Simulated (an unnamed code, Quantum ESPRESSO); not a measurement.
# AlN (P6_3mc): modes at Γ and the response to a field, part 4 of 4

Which modes does AlN (P6_3mc) have at the zone centre?

Quantum ESPRESSO 7.5; DFT PBE, scalar-relativistic, plane waves, GBRV ultrasoft pseudopotentials.

So far, highest optical zone-centre mode (no LO-TO term) (cm⁻¹): 706 in steps 6, 7 and 8.

The database entry behind the starting cell differs from later determinations by our own check (inner coordinate u about 0.002 short), so it need not match the best structure at ambient conditions.

### 12. A second program

The same cell goes through another code, with its own cutoff. It uses its own PAW datasets, so the potentials differ. Its k mesh is centred on Γ.

This step: DFT PBE, scalar-relativistic, plane waves, PAW (unnamed code).

input.yaml

```yaml
crystal:
  lattice:
    - [3.1321754261, 0.0, 0.0]
    - [-1.5660877138, 2.7125434877, 0.0]
    - [0.0, 0.0, 5.0245496105]
  atoms:
    - { symbol: Al, position: [0.3333333333, 0.6666666667, -0.0006735727] }
    - { symbol: Al, position: [0.6666666667, 0.3333333333, 0.4993264273] }
    - { symbol: "N", position: [0.3333333333, 0.6666666667, 0.3806735727] }
    - { symbol: "N", position: [0.6666666667, 0.3333333333, 0.8806735727] }
kpoints:
  mp_grid: { grid: [9, 9, 4] }
hamiltonian:
  xc: pbe
scf:
  occupations: { method: fixed }
output:
  eigenvalues: true
phonons:
  method: dfpt
  dielectric: true
  rigid_motions: translations
```

Command:

```bash
$ dft run input.yaml --threads 4 --pin off --max-ram 8192MiB --backend cpu --events-out ev --progress --plain --runs-dir out
```

Numbers of over 12 decimals in the logs are rounded to 6 here.

The log of the run:

```text
Engine: dft, x86_64-unknown-linux-gnu
Pseudopotentials: kind: paw
Pseudopotential: Al, paw, valence charge 3, recommended cutoff 420 eV (normal), Al.paw
Pseudopotential: N, paw, valence charge 5, recommended cutoff 420 eV (normal), N.paw
Functional definition: PBE
  parameter kappa = 0.804
  parameter beta = 0.066725
  exchange = pbe_x(kappa = kappa, mu = beta*pi^2/3)
  correlation = pbe_c(beta = beta)
Crystal: 4 atoms, lattice volume = 42.689 Å³
Basis set: ecut = 420 eV, 833 PW (Γ), exchange–correlation on 48×48×72 points (8 copies of the dense FFT grid, shifted against one another)
Bands: 12, of which v1, the nominal top of the filled ones, is band 8 counted from 1 (7 counted from 0)
Symmetry: 12 space group operations
k-points: 95 of 324 (irreducible under 2 space group operations, time reversal used)
Non-local potential: Al, projectors of the file, l = 0: 2, l = 1: 2, l = 2: 1
Non-local potential: N, projectors of the file, l = 0: 2, l = 1: 2, l = 2: 1
PAW form: soft (Blöchl's): semilocal exchange-correlation on the pseudo side does not see the compensation charge
PAW one-centre angular grid: Al, 110 points (default); XC on 64 Gauss nodes
PAW one-centre angular grid: N, 110 points (default); XC on 64 Gauss nodes
Initial density: superposition of atomic densities (neutral atoms: chi_scale 0, normalization atom), corrected by the library's trained network
Initial wavefunctions: pseudopotential atomic-orbital guess
Functional: x = pbe(κ = 0.804, μ = 0.219515), c = pbe(β = 0.066725)
SCF iter   1: F=—  HF=-1848.507337 eV  |F-HF|=—  |Δ(HF+E_count)|=         —  Δρ=8.11e-4  dr2=1.31e-4  ethr=1.77e-3  ⟨swp⟩=4.9  Hψ=6298  notcnv=0  defer=177
preconditioner: auto → none  [insulator: Δε(μ)=4.013 eV  Ē_g=12.962 eV  n_scr=8 (ndim 8)  ℏωp=22.7 eV  f_vac=0.000  ε∞_Penn≈4.1]
SCF iter   2: F=—  HF=-1848.507657 eV  |F-HF|=—  |Δ(HF+E_count)|=   3.20e-4  Δρ=4.19e-4  dr2=2.27e-5  ethr=8.17e-7  ⟨swp⟩=2.3  Hψ=2840  notcnv=0  defer=190
SCF iter   3: F=—  HF=-1848.507722 eV  |F-HF|=—  |Δ(HF+E_count)|=   6.57e-5  Δρ=1.84e-4  dr2=5.59e-6  ethr=1.42e-7  ⟨swp⟩=2.0  Hψ=1712  notcnv=0  defer=60
SCF iter   4: F=—  HF=-1848.507739 eV  |F-HF|=—  |Δ(HF+E_count)|=   1.69e-5  Δρ=1.49e-5  dr2=4.58e-8  ethr=3.49e-8  ⟨swp⟩=2.0  Hψ=1900  notcnv=0  defer=6
SCF iter   5: F=—  HF=-1848.507739 eV  |F-HF|=—  |Δ(HF+E_count)|=   4.80e-8  Δρ=3.76e-6  dr2=2.53e-9  ethr=2.86e-10  ⟨swp⟩=2.7  Hψ=2044  notcnv=0
SCF iter   6: F=-1848.507739 eV  HF=-1848.507739 eV  |F-HF|=2.27e-11  |Δ(HF+E_count)|=   4.72e-9  Δρ=3.75e-7  dr2=3.49e-11  ethr=1.00e-12  ⟨swp⟩=5.5  Hψ=7320  notcnv=0
SCF 1 converged in 6 iterations: F = -1848.507739 eV  dr2 = 3.49e-11
  greatest PAW one-centre occupation: 0.787 electrons in one spin orbital (limit 2), on the N atom at site 3 (counted from 0), in its partial waves of l = 0
NSCF: frozen V_eff on 4 k-points
DFPT response loops at Γ: preconditioner auto → none (the input reference at scf.mixing.eps_inf says where Resta's filter doesn't serve); β = 0.50; Broyden in place of MSR1
── the response to a field inside a basis, on 10×10×4 k-points: an SCF that follows is theirs, and a resumed run solves both again ──
Bands: 9, of which v1, the nominal top of the filled ones, is band 8 counted from 1 (7 counted from 0)
k-points: 60 of 400 (irreducible under 4 space group operations, time reversal used)
Initial density: handed on by an earlier stage of this run
Initial wavefunctions: pseudopotential atomic-orbital guess (no wavefunctions were taken with the density)
Eigensolver: Dense (60 Hₖ)
SCF iter   1: F=—  HF=-1848.510857 eV  |F-HF|=—  |Δ(HF+E_count)|=         —  Δρ=3.92e-4  dr2=9.59e-6  ethr=1.00e-1
preconditioner: auto → none  [insulator: Δε(μ)=4.642 eV  Ē_g=11.040 eV  n_scr=8 (ndim 8)  ℏωp=22.7 eV  f_vac=0.000  ε∞_Penn≈5.2]
SCF iter   2: F=—  HF=-1848.510872 eV  |F-HF|=—  |Δ(HF+E_count)|=   1.44e-5  Δρ=1.87e-4  dr2=2.74e-6  ethr=5.99e-8
SCF iter   3: F=—  HF=-1848.510877 eV  |F-HF|=—  |Δ(HF+E_count)|=   4.97e-6  Δρ=7.43e-5  dr2=6.32e-7  ethr=1.71e-8
SCF iter   4: F=-1848.510877 eV  HF=-1848.510877 eV  |F-HF|=4.89e-9  |Δ(HF+E_count)|=   5.74e-7  Δρ=5.73e-6  dr2=3.78e-9  ethr=3.95e-9
SCF 1 converged in 4 iterations: F = -1848.510877 eV  dr2 = 3.78e-9
  greatest PAW one-centre occupation: 0.786 electrons in one spin orbital (limit 2), on the N atom at site 3 (counted from 0), in its partial waves of l = 0
DFPT response loops at Γ: mixed as the last ones told, above
WARN: field response: ε∞ stands inside a basis, on 10×10×4 points; the force constants stand on the 9×9×4 k-mesh, whose period is 12.35 times the interband length at k = (0.0000, 0.0000, 0.0000), direct gap 4.016 eV, under 14: take them and everything formed from them as unconverged, and compare with a denser kpoints.mp_grid
SCF converged after 6 iterations
Free energy (F): -1848.507739 eV
Harris-Foulkes:  -1848.507739 eV  (|F-HF|=2.27e-11)
Internal energy: -1848.507739 eV  (E = F + TS)
E sigma→0 (E₀):  -1848.507739 eV
Fermi energy:    6.911484 eV
--- Per-component energies (eV) ---
  E_band       = 27.507158
  E_kinetic    = 317.098239
  E_local      = -452.067346  (includes V_loc(G=0)·N_el)
  E_nonlocal   = 110.460493
  E_hartree    = 156.771722
  E_xc         = -203.184488
  E_vxc        = -215.295050  (∫ρ·V_xc dr)
  E_paw        = -1190.033077  (= ΣΔE_a)
  E_vpaw       = -46.232867  (= ΣTr[D̂ρ^β])
  E_aug_tail   = 0.000195  (compensation charges beyond the density's cutoff)
  E_ewald      = -587.553478
  E_smearing   = -0.000000  (= −TS)
  E_closure    = 0.000000  (closes the sum)
  Σ components = -1848.507739   (vs F -1848.507739, Δ=0.00e0)
--- Band table (eV; the first three rows and the last of 95) ---
  k-point 0: bands = [... 4 lower, 6.0794, 6.7164, 6.7164, 6.9115, 10.9276, 13.4138, 17.3436, 17.9402]
  k-point 1: bands = [... 4 lower, 6.1679, 6.1679, 6.6186, 6.6186, 11.8989, 13.5263, 17.0148, 17.9129]
  k-point 2: bands = [... 4 lower, 6.3889, 6.3889, 6.3889, 6.3889, 13.2028, 13.2028, 17.0687, 17.0687]
  k-point 94: bands = [... 4 lower, 4.4235, 4.4235, 5.8458, 5.8458, 13.3982, 13.3982, 16.1227, 16.1227]
--- Phonons (Γ-DFPT): 4 representative perturbations + reference, on 95 of 324 k-points (Σ response iterations 12) ---
  k mesh reduced under 2 symmetry operations, with k and −k counted as one. Each operation leaves every solved perturbation unchanged. A smaller set is not considered because the run solves the response to a homogeneous field
  ASR residual: 1.540e-3 → 0.000e0 eV/Å²; symmetrization residual: 3.419e-4 eV/Å²
  ASR residual per site (eV/Å²): 1.54e-3 1.54e-3 2.41e-4 2.41e-4
  Γ frequencies (cm⁻¹): 0.00 0.00 0.00 236.40 236.40 534.42 591.95 632.25 632.25 645.31 645.31 702.78
  ε∞ (high-frequency dielectric tensor):
        4.480935     0.000000     0.000000
        0.000000     4.480935    -0.000000
        0.000000    -0.000000     4.702204
  ε⁰ (static dielectric tensor: ions relaxed, cell fixed):
        8.321374     0.000000     0.000000
        0.000000     8.321374    -0.000000
        0.000000    -0.000000     9.856618
  ε⁰ − ε∞ (ionic part):
        3.840440     0.000000     0.000000
        0.000000     3.840440    -0.000000
        0.000000    -0.000000     5.154413
  softest optical mode at Γ: 236.40 cm⁻¹; the repairs (sum rule, projections) moved no ω² at Γ by more than (9.76 cm⁻¹)²
  Born effective charges Z* (e; rows j = field, columns β = displacement):
    site 0:
         2.52913    0.00000    0.00000
         0.00000    2.52913   -0.00000
         0.00000   -0.00000    2.68773
    site 1:
         2.52913    0.00000    0.00000
         0.00000    2.52913   -0.00000
         0.00000   -0.00000    2.68773
    site 2:
        -2.52913   -0.00000   -0.00000
        -0.00000   -2.52913    0.00000
        -0.00000    0.00000   -2.68773
    site 3:
        -2.52913   -0.00000   -0.00000
        -0.00000   -2.52913    0.00000
        -0.00000    0.00000   -2.68773
  Z* charge neutrality: 1.503e-3 e pre-enforcement
  solved inside a basis spanned on kpoints, on 10×10×4 k-points, its susceptibility summed on 12×12×6: ε∞ is read to err by 1.6e-2, Z* by 1.2e-2 e (field_mesh: kpoints solves on kpoints); Z* is corrected for what the basis lacks
  optical modes at Γ without the LO–TO term, one row a degenerate level:
      ω (cm⁻¹)  modes    IR ((D/Å)²/amu)
        236.40      2             0.0000
        534.42      1             0.0000
        591.95      1            36.1505
        632.25      2             0.0000
        645.31      2            64.0198
        702.78      1             0.0000
  optical modes at Γ + LO–TO along q̂ = [1.0000, 0.0000, 0.0000]:
      ω (cm⁻¹)  modes    IR ((D/Å)²/amu)
        236.40      2             0.0000
        534.42      1             0.0000
        591.95      1            36.1505
        632.25      2             0.0000
        645.31      1            32.0099
        702.78      1             0.0000
        879.40      1            32.0099
  optical modes at Γ + LO–TO along q̂ = [0.0000, 1.0000, 0.0000]:
      ω (cm⁻¹)  modes    IR ((D/Å)²/amu)
        236.40      2             0.0000
        534.42      1             0.0000
        591.95      1            36.1505
        632.25      2             0.0000
        645.31      1            32.0099
        702.78      1             0.0000
        879.40      1            32.0099
  optical modes at Γ + LO–TO along q̂ = [0.0000, 0.0000, 1.0000]:
      ω (cm⁻¹)  modes    IR ((D/Å)²/amu)
        236.40      2             0.0000
        534.42      1             0.0000
        632.25      2             0.0000
        645.31      2            64.0198
        702.78      1             0.0000
        857.04      1            36.1505
```

The job ended after 6.2 s (4 threads of AMD EPYC 9R45, shared host; peak memory 0.59 GiB).

This step gave:

```
gap on the k-mesh                                : 4.016 eV
sum-rule residual before enforcement             : 0.001540 eV/Å²
miss of the charge sum rule                      : 0.001503 e
estimated error of the dielectric tensor         : 0.01598
estimated error of the Born charges              : 0.01245 e
highest optical zone-centre mode (no LO-TO term) : 702.8 cm⁻¹
lowest optical zone-centre mode                  : 236.4 cm⁻¹
mean high-frequency dielectric constant          : 4.555
largest Born charge in size (third of the trace) : 2.582 e
mean static dielectric constant                  : 8.833
highest mode moved by the LO-TO term             : 879.4 cm⁻¹
```

Transverse modes. Lines of the infrared spectrum (strongest = 100):

```tsv
position (cm⁻¹)	label	IR intensity ((D/Å)²/amu), degenerate modes summed, relative
236	E2	0.0
534	B1	0.0
592	A1	56
632	E2	0.0
645	E1	100
703	B1	0.0
```

The log warns that the force constants on this k mesh are to be taken as unconverged.

### 13. Side by side: QE GBRV and the unnamed code, PAW

Numbers from this step:

```
root-mean-square difference : 2.92 cm⁻¹
largest difference          : 3.76 cm⁻¹
```

Frequencies side by side, by row:

```tsv
q (reciprocal lattice)	mode	QE GBRV (cm⁻¹)	unnamed code, PAW (cm⁻¹)
0 0 0	1	0	0
0 0 0	2	0	0
0 0 0	3	0	0
0 0 0	4	235.8	236.4
0 0 0	5	235.8	236.4
0 0 0	6	536.3	534.4
0 0 0	7	595.5	592
0 0 0	8	636	632.2
0 0 0	9	636	632.2
0 0 0	10	648.6	645.3
0 0 0	11	648.6	645.3
0 0 0	12	705.9	702.8
```

The two runs side by side. Further quantities:

```tsv
quantity	QE GBRV	unnamed code, PAW
mean ε∞	4.563	4.555
largest Born charge in size (e; the first before, the second after the charge sum rule)	2.588	2.582
```

At the zone centre the largest difference (acoustic modes at Γ apart) is 0.5 % of the highest mode.

### 14. Summary of results

- space group after relaxation: P6_3mc
- volume per atom: 10.7 Å³
- gap on the k-mesh: 4.01 eV
- highest optical zone-centre mode (no LO-TO term): 705.9 cm⁻¹
- lowest optical zone-centre mode: 235.8 cm⁻¹
- highest mode moved by the LO-TO term: 882.3 cm⁻¹
- mean high-frequency dielectric constant: 4.56
- largest Born charge in size (third of the trace): 2.59 e
- mean static dielectric constant: 8.81
- imaginary optical modes at the zone centre (no q mesh in this session): none
- largest difference from the unnamed code, PAW: 3.76 cm⁻¹

At the PBE level the optical modes of AlN (P6_3mc) at the zone centre (no LO-TO term) run from 236 to 706 cm⁻¹. Along the directions run, the highest mode that the macroscopic field moves lies at 882 cm⁻¹. Lattice motion raises the mean dielectric constant from 4.563 to 8.811. The Born charge of Al is 2.586 e against a formal charge of +3, somewhat under it. Of the 9 optical modes, 4 are Raman active alone, 2 are silent and 3 are both infrared and Raman active. QE GBRV and the unnamed code, PAW differ by 2.9 cm⁻¹ in the root mean square and by 3.8 cm⁻¹ at most, 0.5 % of the highest mode compared (acoustic modes at Γ left out); the two use different potentials, and the cell was not relaxed for the second set. These are harmonic frequencies at zero temperature: anharmonic shifts and linewidths and thermal expansion are left out. The unnamed code's log warns that force constants on this k mesh are to be taken as unconverged, an error that the frequencies of both programs share.

Computed beside measured:

| quantity | measured | PBE GBRV ultrasoft, Quantum ESPRESSO |
| --- | --- | --- |
| lattice constant a (Å) | 3.111 | 3.132 (+0.7 %) |
| Raman mode, E2(low), bond-bending E2^1 (cm⁻¹) | 249 | 236 (-5.3 %) |
| Raman mode, A1(TO) (cm⁻¹) | 610 | 596 (-2.4 %) |
| Raman mode, E2(high), E2^2 (cm⁻¹) | 657 | 636 (-3.2 %) |
| Raman mode, E1(TO) (cm⁻¹) | 669 | 649 (-3.0 %) |

Measured values from arxiv:1112.6088 (2011) and arxiv:cond-mat/0301045 (2003).

How well it matches: Measured modes were matched to the nearest mode of that symmetry; at PBE GBRV ultrasoft, Quantum ESPRESSO, 4 of them have a partner, and the computed frequencies miss them by 3.5 % on average (mean signed -3.5 %), which is fair agreement. The lattice constant a is off by +0.7 %: good agreement. The grades are ours: good and fair within 0.7 and 1.5 % for the lattice constant a and 3 and 7 % for the Raman mode. For lattice constants and Raman mode the calculation has a static lattice, without zero-point motion or thermal expansion (measured at up to 300 K). As a rule both would widen the computed cell, so the excess over experiment is if anything larger than shown. Limits of convergence are named above.

[Host names and launcher messages were left out of these logs when they were recorded.]

[Logs are printed without paths, hosts, clocks, repeated set-up lines and the standing remarks that a program may print on its own settings, such as how far it seeks lower states.]

[Hosts, paths, dates, database ids (printed as entryN), source tags and the programs' standing remarks are cut or masked in the printed files.]
